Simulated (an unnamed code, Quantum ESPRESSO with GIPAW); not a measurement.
# CH2O3: working out the 17O quadrupolar coupling

A plane-wave PAW calculation (PBEsol, the unnamed code) gives this electric field gradient, in 10²¹ V/m² and Cartesian axes, at one O site of CH2O3 (atom 5; bound to C; site symmetry m2m):

```
     -2.9954        0.0000        0.0000
      0.0000       11.5154        0.0000
      0.0000        0.0000       -8.5200
```

17O has spin 5/2, Q = -0.02558 barn and |γ|/2π = 5.7742 MHz/T. The cell is the Cmcm form of a database entry, atoms relaxed, static and at 0 K. The PAW files were made for PBE.

**Task.** Find C_Q, η_Q and ν_Q, and the shift and width of the central transition under fast MAS at 11.7 T and 20 T.

1. The tensor is symmetric and traceless. Its eigenvalues, ordered by size, are V_xx = -2.9954, V_yy = -8.5200 and V_zz = 11.5154.

2. η_Q = (V_xx − V_yy)/V_zz = 0.480.

3. C_Q = eQV_zz/h. One unit of 10²¹ V/m² with one barn gives 24.18 MHz, so C_Q = 24.18 × −0.02558 × 11.5154 = -7.123 MHz. A spectrum shows its size, not its sign.

4. ν_Q = 3C_Q/[2I(2I−1)] = 1.068 MHz in size, and P_Q = |C_Q|√(1 + η²/3) = 7.391 MHz.

5. The resonances lie at ν0 = 67.56 and 115.48 MHz, so ν_Q/ν0 is 0.016 at most and second order holds. The centre of gravity moves by δ_Q = −(3/40)(P_Q/ν0)² F × 10⁶ ppm, with F = [I(I+1) − 3/4]/[I²(2I−1)²] = 0.08: -71.8 ppm at 11.7 T and -24.6 ppm at 20 T.

6. Summing the second-order term over orientations gives a full width of 167 ppm (11 kHz) and 57.0 ppm (6.6 kHz). In ppm both fall as 1/B²: (11.7/20)² = 0.342. The spinning rate must pass the static width for this shape to show cleanly.

The run (unnamed code, SCF and fields at the nuclei, PBEsol, H2CO3, 12 atoms, k-mesh 4×4×3, cutoff 420 eV) took 2.3 s on 4 threads of Arm Neoverse N1, shared host.

[Banner, clock, file and message-heading lines were taken out of the pw.x and gipaw.x logs.]

[Logs are printed without paths, hosts, clocks, repeated set-up lines and the standing remarks that a program may print on its own settings, such as how far it seeks lower states.]

[Hosts, paths, dates, database ids (printed as entryN), source tags and the programs' standing remarks are cut or masked in the printed files.]

[This study's Quantum ESPRESSO runs used a patched development version (8.0dev).]
